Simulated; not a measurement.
# Band gap of TiNCl (layers cut from the bulk crystal) from density functionals to GW

Aim: the gap of TiNCl (layers cut from the bulk crystal) at several levels of theory on one structure, with the time that each takes.

Calculated with an electronic-structure code; density functionals, hybrids and G0W0, plane waves, PAW.

**1. Set-up**

The cell holds 6 atoms: 2 Cl, 2 Ti and 2 N. Its edges and angles: a = 3.213 Å, b = 3.902 Å, c = 33.500 Å, α = 90.0°, β = 90.0°, γ = 90.0°. It derives from TiNCl. Vacuum lies along c.

Coordinates:

```cif
data_structure
_symmetry_space_group_name_H-M 'P 1'
_symmetry_Int_Tables_number 1
_cell_length_a 3.2133
_cell_length_b 3.9022
_cell_length_c 33.5000
_cell_angle_alpha 90.000
_cell_angle_beta 90.000
_cell_angle_gamma 90.000
_cell_volume 420.06
loop_
_atom_site_label
_atom_site_type_symbol
_atom_site_fract_x
_atom_site_fract_y
_atom_site_fract_z
_atom_site_occupancy
Cl1 Cl 0.00000 0.00000 0.42284 1
Ti2 Ti 0.50000 0.00000 0.47716 1
N3 N 0.50000 0.50000 0.48839 1
N4 N 0.00000 0.00000 0.51161 1
Ti5 Ti 0.00000 0.50000 0.52284 1
Cl6 Cl 0.50000 0.50000 0.57716 1
```

The structure was relaxed with PBEsol-D3(BJ). At the settings of the band run the largest force is still 0.06 eV/Å. The runs that relaxed it are not among those shown. The Coulomb interaction is cut off across the vacuum.

**2. PBEsol on the 6×6×1 mesh**

Levels along a band path, at the cheap level, show where the edges lie and whether the meshes to come will hold them.

This step: DFT, PBEsol, plane waves, PAW; PAW set soft_1.

input.yaml reads:

```yaml
crystal:
  lattice:
    - [3.2132973075, 0.0, 0.0]
    - [0.0, 3.9022373204, 0.0]
    - [0.0, 0.0, 33.5]
  atoms:
    - { symbol: Cl, position: [0.0, 0.0, 0.4228414415] }
    - { symbol: Ti, position: [0.5, 0.0, 0.477159103] }
    - { symbol: "N", position: [0.5, 0.5, 0.4883901801] }
    - { symbol: "N", position: [0.0, 0.0, 0.5116098199] }
    - { symbol: Ti, position: [0.0, 0.5, 0.522840897] }
    - { symbol: Cl, position: [0.5, 0.5, 0.5771585585] }
  periodic: [true, true, false]
kpoints:
  mp_grid: { grid: [6, 6, 1] }
  band_path:
    path: [[0, 0, 0], [0.5, 0, 0], [0.5, 0.5, 0], [0, 0.5, 0], [0, 0, 0]]
    npoints: 10
hamiltonian:
  xc: pbesol
  pseudopotentials: { kind: paw, paw: { folder: soft_1 }, xc_functional: pbe }
scf:
  occupations: { method: fermi_dirac, width: 0.02 }
  n_extra_bands: 6
output:
  eigenvalues: true
  forces: true
  stress: true
  write_density: true
  write_potential: true
  elf: true
  volumetric_format: npy
```

Started as:

```sh
$ dft run input.yaml --threads 4 --pin off --max-ram 17510MiB --backend cpu --events-out ev --progress --plain --runs-dir out
```

Numbers of over 12 decimals in the logs are rounded to 6 here.

The program printed:

```text
scf.n_extra_bands = 6 over 24 filled bands (N_el = 48.0): the run solves 30 bands
Engine: dft, aarch64-unknown-linux-gnu
Pseudopotentials: kind: paw
Pseudopotential: Cl, paw, valence charge 7, recommended cutoff 420 eV (normal), soft_1/Cl.paw
Pseudopotential: Ti, paw, valence charge 12, recommended cutoff 420 eV (normal), soft_1/Ti.paw
Pseudopotential: N, paw, valence charge 5, recommended cutoff 420 eV (normal), soft_1/N.paw
Functional definition: PBEsol
  exchange = pbesol_x
  correlation = pbesol_c
Crystal: 6 atoms, lattice volume = 420.058 Å³
Basis set: ecut = 420 eV, 8329 PW (Γ), exchange–correlation on 48×54×450 points (8 copies of the dense FFT grid, shifted against one another)
Bands: 30, of which v1, the nominal top of the filled ones, is band 24 counted from 1 (23 counted from 0)
Symmetry: 8 space group operations
Space group: Pmmn (ITA 59), of the structure as read, at distance tolerance 7.5e-5 Å
k-points: 16 of 36
Non-local potential: Cl, projectors of the file, l = 0: 2, l = 1: 2, l = 2: 1
Non-local potential: Ti, projectors of the file, l = 0: 3, l = 1: 2, l = 2: 3, l = 3: 1
Non-local potential: N, projectors of the file, l = 0: 2, l = 1: 2, l = 2: 1
PAW form: soft (Blöchl's): semilocal exchange-correlation on the pseudo side does not see the compensation charge
PAW frozen core: Cl, regenerated for the run's functional, and the local potential with it (the file was generated under x = pbe(κ = 0.804, μ = 0.219515), c = pbe(β = 0.066725))
PAW frozen core: Ti, regenerated for the run's functional, and the local potential with it (the file was generated under x = pbe(κ = 0.804, μ = 0.219515), c = pbe(β = 0.066725))
PAW frozen core: N, regenerated for the run's functional, and the local potential with it (the file was generated under x = pbe(κ = 0.804, μ = 0.219515), c = pbe(β = 0.066725))
PAW one-centre angular grid: Cl, 110 points (default); XC on 64 Gauss nodes
PAW one-centre angular grid: Ti, 590 points (default); XC on 64 Gauss nodes
PAW one-centre angular grid: N, 110 points (default); XC on 64 Gauss nodes
Initial density: superposition of atomic densities (neutral atoms: chi_scale 0, normalization atom)
Initial wavefunctions: pseudopotential atomic-orbital guess
Functional: x = pbesol(κ = 0.804, μ = 0.123457), c = pbesol(β = 0.046)
SCF iter   1: F=—  HF=-7843.645398 eV  |F-HF|=—  |Δ(HF+E_count)|=         —  Δρ=7.55e-2  dr2=3.14e1  ethr=3.10e-3  ⟨swp⟩=11.8  Hψ=3453  notcnv=0
preconditioner: auto → Resta (q_TF=auto, 1.901 Å⁻¹)  ε∞=2.1  [insulator: Δε(μ)=1.828 eV  Ē_g=9.661 eV  σ=0.020 eV  W_gap=1.00  n_scr=42 (ndim 8)  ℏωp=10.2 eV  f_vac=0.749  D(μ)=0.00/eV (n_scr^D=0)  ε∞_Penn≈2.1  vacuum switching on, ρ_ref=6.8e-3 e/Å³]
SCF iter   2: F=—  HF=-7840.304568 eV  |F-HF|=—  |Δ(HF+E_count)|=    3.34e0  Δρ=7.91e-2  dr2=2.83e1  ethr=3.10e-3  ⟨swp⟩=5.6  Hψ=1525  notcnv=0  defer=30
SCF iter   3: F=—  HF=-7836.551822 eV  |F-HF|=—  |Δ(HF+E_count)|=    3.75e0  Δρ=1.94e-2  dr2=1.91e0  ethr=3.10e-3  ⟨swp⟩=4.8  Hψ=1512  notcnv=0  defer=13
SCF iter   4: F=—  HF=-7836.181464 eV  |F-HF|=—  |Δ(HF+E_count)|=   3.70e-1  Δρ=7.52e-3  dr2=1.94e-1  ethr=3.10e-3  ⟨swp⟩=2.6  Hψ=715  notcnv=0  defer=24
SCF iter   5: F=—  HF=-7836.216324 eV  |F-HF|=—  |Δ(HF+E_count)|=   3.49e-2  Δρ=7.63e-3  dr2=2.71e-1  ethr=4.04e-4  ⟨swp⟩=4.3  Hψ=1228  notcnv=0  defer=24
SCF iter   6: F=—  HF=-7836.180191 eV  |F-HF|=—  |Δ(HF+E_count)|=   3.61e-2  Δρ=4.44e-3  dr2=9.17e-2  ethr=4.04e-4  ⟨swp⟩=2.2  Hψ=721  notcnv=0  defer=24
SCF iter   7: F=—  HF=-7836.168293 eV  |F-HF|=—  |Δ(HF+E_count)|=   1.19e-2  Δρ=1.19e-3  dr2=8.33e-3  ethr=1.91e-4  ⟨swp⟩=2.7  Hψ=812  notcnv=0  defer=24
SCF iter   8: F=—  HF=-7836.167191 eV  |F-HF|=—  |Δ(HF+E_count)|=   1.10e-3  Δρ=6.12e-4  dr2=2.01e-3  ethr=1.74e-5  ⟨swp⟩=2.6  Hψ=824  notcnv=0  defer=24
SCF iter   9: F=—  HF=-7836.166884 eV  |F-HF|=—  |Δ(HF+E_count)|=   3.07e-4  Δρ=1.77e-4  dr2=1.56e-4  ethr=4.20e-6  ⟨swp⟩=2.9  Hψ=934  notcnv=0  defer=24
SCF iter  10: F=—  HF=-7836.166855 eV  |F-HF|=—  |Δ(HF+E_count)|=   2.84e-5  Δρ=1.50e-5  dr2=7.79e-7  ethr=3.25e-7  ⟨swp⟩=2.9  Hψ=951  notcnv=0  defer=24
SCF iter  11: F=—  HF=-7836.166832 eV  |F-HF|=—  |Δ(HF+E_count)|=   2.32e-5  Δρ=3.18e-6  dr2=5.22e-8  ethr=2.08e-10  ⟨swp⟩=24.6  Hψ=6567  notcnv=0
SCF iter  12: F=-7836.166832 eV  HF=-7836.166832 eV  |F-HF|=5.95e-8  |Δ(HF+E_count)|=   8.07e-9  Δρ=3.77e-6  dr2=6.14e-8  ethr=1.09e-10  ⟨swp⟩=10.5  Hψ=4053  notcnv=0
SCF 1 converged in 12 iterations: F = -7836.166832 eV  dr2 = 6.14e-8
[...]
NSCF: frozen V_eff on 41 k-points
WARN: The output density's exchange-correlation potential varies sharply where the density is thin. Do not read a vacuum level from v_tot or v_xc, or from such a field of the output density. On a cell that repeats whose density bears no net charge and no dipole along the vacuum's axis use v_es (v_loc + v_h of the components); under efield.dipole_correction with no amplitude use v_es + v_field, which holds any externa [...]
SCF converged after 12 iterations
Free energy (F): -7836.166832 eV
Harris-Foulkes:  -7836.166832 eV  (|F-HF|=5.95e-8)
Internal energy: -7836.166832 eV  (E = F + TS)
E sigma→0 (E₀):  -7836.166832 eV
Entropy (-TS):   -0.000000 eV (-0.000 meV/atom)
Fermi energy:    -6.095108 eV
--- Per-component energies (eV) ---
  E_band       = -1125.100111
  E_kinetic    = 1121.984847
  E_local      = -112408.971616  (includes V_loc(G=0)·N_el)
  E_nonlocal   = 253.751229
  E_hartree    = 55485.529706
  E_xc         = -562.520057
  E_vxc        = -673.871456  (∫ρ·V_xc dr)
  E_paw        = -3561.037443  (= ΣΔE_a)
  E_vpaw       = -389.078551  (= ΣTr[D̂ρ^β])
  E_aug_tail   = 0.001861  (compensation charges beyond the density's cutoff)
  E_ewald      = 51834.602811
  E_core_change = 0.491831  (= ΣΔE_core)
  E_smearing   = -0.000000  (= −TS)
  E_closure    = 0.000000  (closes the sum)
  Σ components = -7836.166832   (vs F -7836.166832, Δ=0.00e0)
--- Forces (eV/Å), atoms counted from 1 ---
  atom   1  Cl     0.00000000    -0.00000000    -0.06239506
  atom   2  Ti     0.00000000    -0.00000000    -0.03419506
  atom   3  N      0.00000000    -0.00000000    -0.01047591
  atom   4  N     -0.00000000     0.00000000     0.01047591
  atom   5  Ti    -0.00000000     0.00000000     0.03419506
  atom   6  Cl    -0.00000000     0.00000000     0.06239506
  max |Σ_I F_I| component: 6.94e-18 eV/Å
--- 2D stress c σ (N/m, compression-positive) ---
        1.450492       0.000000       0.000000
        0.000000       1.396453       0.000000
        0.000000       0.000000       0.000000
  P = ½ c Tr σ = 1.4235 N/m
--- Band table (eV; the first three rows and the last of 16) ---
  k-point 0: bands = [... 20 lower, -8.6359, -8.1426, -7.2669, -6.3596, -5.8306, -4.6022, -4.2608, -4.0962, ... 2 higher]
  k-point 1: bands = [... 20 lower, -8.4143, -8.1316, -7.5865, -7.2794, -5.2697, -4.5077, -4.3887, -4.2989, ... 2 higher]
  k-point 2: bands = [... 20 lower, -8.3018, -8.2950, -8.0936, -7.8880, -4.8234, -4.7262, -4.4805, -3.9159, ... 2 higher]
  k-point 15: bands = [... 20 lower, -8.8974, -8.8974, -8.5446, -8.5446, -4.3054, -4.3054, -4.1427, -4.1427, ... 2 higher]
```

Elapsed: 18 s, on 4 threads of Arm Neoverse N1, shared host; peak memory 0.86 GiB; 68 s of CPU time.

This step gave:

- filled bands: 24
- gap: 0.5290 eV
- valence top at: Γ
- conduction bottom at: Γ
- least direct gap: 0.5290 eV
- cell height: 33.5 Å
- thickness between outer atoms: 5.170 Å
- ionisation potential (top face): 6.360 eV
- electron affinity (top face): 5.831 eV

The gap is direct, at Γ.

**3. PBEsol+SOC on the 8×6×1 mesh**

Spin-orbit coupling can split or shift the edges; a non-collinear run measures by how much.

This step: DFT, PBEsol with spin-orbit coupling, plane waves, PAW; PAW set soft_1.

input.yaml: that of step 2 with these lines changed.

```diff
@@ -14,3 +14,3 @@
 kpoints:
-  mp_grid: { grid: [6, 6, 1] }
+  mp_grid: { grid: [8, 6, 1] }
   band_path:
@@ -20,6 +20,9 @@
   xc: pbesol
-  pseudopotentials: { kind: paw, paw: { folder: soft_1 }, xc_functional: pbe }
+  pseudopotentials: { kind: paw_fr, paw: { folder: soft_1 }, xc_functional: pbe }
 scf:
   occupations: { method: fermi_dirac, width: 0.02 }
-  n_extra_bands: 6
+  n_extra_bands: 12
+magnetization:
+  noncollinear: true
+  spin_orbit: true
 output:
@@ -28,5 +31 @@
   stress: true
-  write_density: true
-  write_potential: true
-  elf: true
-  volumetric_format: npy
```

The program printed:

```text
[...]
non-collinear run that drives no moment, with spin-orbit: no starting moment large enough to seed its density (crystal.atoms[].spin), no starting occupations that ask for one, no magnetisation constraint and no magnetic field, so the semilocal B_xc is pinned to zero
Crystal: 6 atoms, lattice volume = 420.058 Å³
Basis set: ecut = 420 eV, 8329 PW (Γ), exchange–correlation on 48×54×450 points (8 copies of the dense FFT grid, shifted against one another)
Bands: 60, of which v1, the nominal top of the filled ones, is band 48 counted from 1 (47 counted from 0)
Symmetry: 8 space group operations + 8 with time reversal
[...]
k-points: 20 of 48
Projection manifold: j_resolved (fully-relativistic pseudo-atomic orbitals)
[...]
atom   2  Ti     0.00000000     0.00000000    -0.02817577
  atom   3  N      0.00000000    -0.00000000    -0.00705940
  atom   4  N     -0.00000000     0.00000000     0.00705940
  atom   5  Ti    -0.00000000    -0.00000000     0.02817577
  atom   6  Cl    -0.00000000     0.00000000     0.06269118
  max |Σ_I F_I| component: 0.00e0 eV/Å
--- 2D stress c σ (N/m, compression-positive) ---
        1.417676       0.000000       0.000000
        0.000000       1.390712       0.000000
        0.000000       0.000000       0.000000
  P = ½ c Tr σ = 1.4042 N/m
--- Band table (eV; the first three rows and the last of 20) ---
  k-point 0: bands = [... 44 lower, -7.2667, -7.2667, -6.3617, -6.3617, -5.8281, -5.8281, -4.6001, -4.6001, ... 8 higher]
  k-point 1: bands = [... 44 lower, -7.5863, -7.5863, -7.2802, -7.2802, -5.2674, -5.2674, -4.5058, -4.5058, ... 8 higher]
  k-point 2: bands = [... 44 lower, -8.0889, -8.0889, -7.8849, -7.8849, -4.8217, -4.8217, -4.7241, -4.7241, ... 8 higher]
  k-point 19: bands = [... 44 lower, -8.5436, -8.5436, -8.5436, -8.5436, -4.3039, -4.3039, -4.3039, -4.3039, ... 8 higher]
[key lines of the parts left out:]
SCF converged after 10 iterations
Magnetization: |M| = 0.0000 μB,  M = (+0.0000, +0.0000, +0.0000) μB
Free energy (F): -7836.324856 eV
Fermi energy:    -6.094892 eV
```

Wall time 2.7 min (4 threads); peak memory 2.1 GiB.

Numbers from this step:

| Property | Result |
| --- | --- |
| filled bands | 48 |
| gap | 0.5336 eV |
| valence top at | Γ |
| conduction bottom at | Γ |
| least direct gap | 0.5336 eV |
| cell height | 33.5 Å |
| thickness between outer atoms | 5.170 Å |
| ionisation potential (top face) | 6.362 eV |
| electron affinity (top face) | 5.828 eV |

The gap is that of PBEsol.

**4. r2SCAN on the 8×6×1 mesh**

r2SCAN sits between gradient functionals and hybrids in what it does to gaps, at little more than semilocal cost.

This step: DFT, r2SCAN, plane waves, PAW; PAW set soft_1.

input.yaml, the sections that differ from step 3:

```yaml
kpoints:
  mp_grid: { grid: [8, 6, 1] }
  band_path:
    path: [[0.0, 0.0, 0.0], [0.5, 0.0, 0.0], [0.5, 0.5, 0.0], [0.0, 0.5, 0.0]]
    npoints: 1
hamiltonian:
  xc: r2scan
  pseudopotentials: { kind: paw, paw: { folder: soft_1 } }
scf:
  occupations: { method: fixed }
  n_extra_bands: 6
# crystal, output: as in step 3
# magnetization: removed
```

The program printed:

```text
[...]
Crystal: 6 atoms, lattice volume = 420.058 Å³
Basis set: ecut = 500 eV, 10639 PW (Γ), exchange–correlation on 96×120×1000 points (64 copies of the dense FFT grid, shifted against one another)
Bands: 30, of which v1, the nominal top of the filled ones, is band 24 counted from 1 (23 counted from 0)
Symmetry: 8 space group operations
[...]
k-points: 20 of 48
[...]
k-point 0: bands = [... 20 lower, -9.0070, -8.5540, -7.6433, -6.6610, -5.7936, -4.6244, -4.2349, -4.0438, ... 2 higher]
  k-point 1: bands = [... 20 lower, -8.7732, -8.5402, -7.9428, -7.6155, -5.2701, -4.5116, -4.3889, -4.3003, ... 2 higher]
  k-point 2: bands = [... 20 lower, -8.6597, -8.6534, -8.4954, -8.2618, -4.8394, -4.7216, -4.4954, -3.9165, ... 2 higher]
  k-point 19: bands = [... 20 lower, -9.2300, -9.2300, -8.9468, -8.9468, -4.3201, -4.3201, -4.1749, -4.1749, ... 2 higher]
[key lines of the parts left out:]
SCF converged after 10 iterations
Free energy (F): -7956.260957 eV
Fermi energy:    -6.660981 eV
P = ½ c Tr σ = 3.4470 N/m
```

It took 29 s on 4 threads; peak memory 1.5 GiB; 1.9 min of CPU time.

This step gave:

| Property | Result |
| --- | --- |
| gap | 0.8674 eV |
| valence top at | Γ |
| conduction bottom at | Γ |
| least direct gap | 0.8674 eV |
| ionisation potential (top face) | 6.661 eV |
| electron affinity (top face) | 5.794 eV |

The gap stands +0.34 eV against PBEsol.

**5. HSE06 on the 4×4×1 mesh**

The screened hybrid is the usual rung above semilocal functionals: a quarter of exact exchange, cut off beyond a few ångström.

This step: DFT, HSE06, plane waves, PAW; PAW set soft_1.

input.yaml: that of step 4 with these lines changed.

```diff
@@ -14,3 +14,3 @@
 kpoints:
-  mp_grid: { grid: [8, 6, 1] }
+  mp_grid: { grid: [4, 4, 1] }
   band_path:
@@ -19,3 +19,3 @@
 hamiltonian:
-  xc: r2scan
+  xc: hse06
   pseudopotentials: { kind: paw, paw: { folder: soft_1 } }
@@ -24,5 +24,8 @@
   n_extra_bands: 6
+  convergence: { dr2_threshold: 1.0e-10 }
 output:
   eigenvalues: true
-  forces: true
-  stress: true
+  write_density: true
+  write_potential: true
+  elf: true
+  volumetric_format: npy
```

The program printed:

```text
[...]
davidson cushion auto → on  (no smearing: the cushion is to keep the highest requested band from converging to the state above it; pin scf.eigensolver.cushion to override)
Crystal: 6 atoms, lattice volume = 420.058 Å³
Basis set: ecut = 420 eV, 8329 PW (Γ)
Bands: 30, of which v1, the nominal top of the filled ones, is band 24 counted from 1 (23 counted from 0)
Symmetry: 8 space group operations
[...]
k-points: 9 of 16
[...]
k-point 0: bands = [... 20 lower, -9.5647, -9.1204, -8.1020, -7.0783, -5.4705, -4.1519, -3.7272, -3.6154, ... 2 higher]
  k-point 1: bands = [... 20 lower, -9.2310, -9.0803, -8.8682, -8.6266, -4.4291, -4.1694, -4.0951, -3.6784, ... 2 higher]
  k-point 2: bands = [... 20 lower, -9.2704, -9.2704, -8.9549, -8.9549, -4.4650, -4.4650, -3.5067, -3.5067, ... 2 higher]
  k-point 8: bands = [... 20 lower, -9.8329, -9.8329, -9.5713, -9.5713, -3.7852, -3.7852, -3.6497, -3.6497, ... 2 higher]
  the weakly bound empty levels are not read free of the cell's end (exact_exchange)
[key lines of the parts left out:]
Free energy (F): -7936.063804 eV
Fermi energy:    -7.078283 eV
```

Wall time 2.8 min (4 threads); peak memory 6.7 GiB; 10 min of CPU time.

This step gave:

```
gap                             : 1.608 eV
valence top at                  : Γ
conduction bottom at            : Γ
least direct gap                : 1.608 eV
ionisation potential (top face) : 7.078 eV
electron affinity (top face)    : 5.470 eV
```

The gap stands +1.08 eV against PBEsol.

(Part 1 of 2 ends here.)

[Paths, hosts, dates, memory and timing lines, banners, echoed tables and standing remarks are left out of the program output.]

[Logs are printed without paths, hosts, clocks, repeated set-up lines and the standing remarks that a program may print on its own settings, such as how far it seeks lower states.]

[Runs of the session that timed out or met a known fault of the program may be left out.]

[Cells called generated may have been cut or substituted from an entry of the Crystallography Open Database or the Materials Project.]

[Hosts, paths, dates, database ids (printed as entryN), source tags and the programs' standing remarks are cut or masked in the printed files.]
